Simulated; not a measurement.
```json
{"subject": "C (Diamond): phonon-limited electron mobility", "lattice_ang": [[0.0, 1.7834, 1.7834], [1.7834, 0.0, 1.7834], [1.7834, 1.7834, 0.0]], "atoms": [["C", 0.5, 0.5, 0.5], ["C", 0.75, 0.75, 0.75]], "method": "DFT LDA, scalar-relativistic, plane waves, norm-conserving pseudopotentials", "program": "unnamed code", "settings_of_one_run": "cutoff 1115.67 eV, 8×8×8 k-mesh, fixed occupations, 4×4×4 supercell", "cost": "6 runs, 5.2 min in all on 1 × NVIDIA GB200 with 16 threads of Arm Neoverse V2, shared host (the runs of this entry)", "notes": "The program’s warnings: unscreened carriers. Impurities, carrier–carrier scattering and the bands’ shift with temperature are left out. Semilocal functionals usually give gaps that are too small, and light masses that are too light along with them. The cell is held at the given size, where this functional leaves a pressure of -10.9 GPa; gaps, masses and elastic constants belong to that cell. Without spin–orbit coupling the valence top is threefold; the coupling would split off one band and change the heavy-hole masses.", "results": {"electron_mobility_at_200_k_1p00e17_cm_minus3": "3244 cm²/Vs", "electron_mobility_at_200_k_1p00e19_cm_minus3": "3098 cm²/Vs", "electron_mobility_at_300_k_1p00e17_cm_minus3": "1544 cm²/Vs", "electron_mobility_at_300_k_1p00e19_cm_minus3": "1499 cm²/Vs", "electron_mobility_at_400_k_1p00e17_cm_minus3": "810 cm²/Vs", "electron_mobility_at_400_k_1p00e19_cm_minus3": "792 cm²/Vs", "electron_mobility_at_500_k_1p00e17_cm_minus3": "463 cm²/Vs", "electron_mobility_at_500_k_1p00e19_cm_minus3": "454 cm²/Vs"}}
```

[Launcher and loader lines and one remark on files are left out of these logs.]

[Logs are printed without paths, hosts, clocks, repeated set-up lines and the standing remarks that a program may print on its own settings, such as how far it seeks lower states.]

[Hosts, paths, dates, database ids (printed as entryN), source tags and the programs' standing remarks are cut or masked in the printed files.]
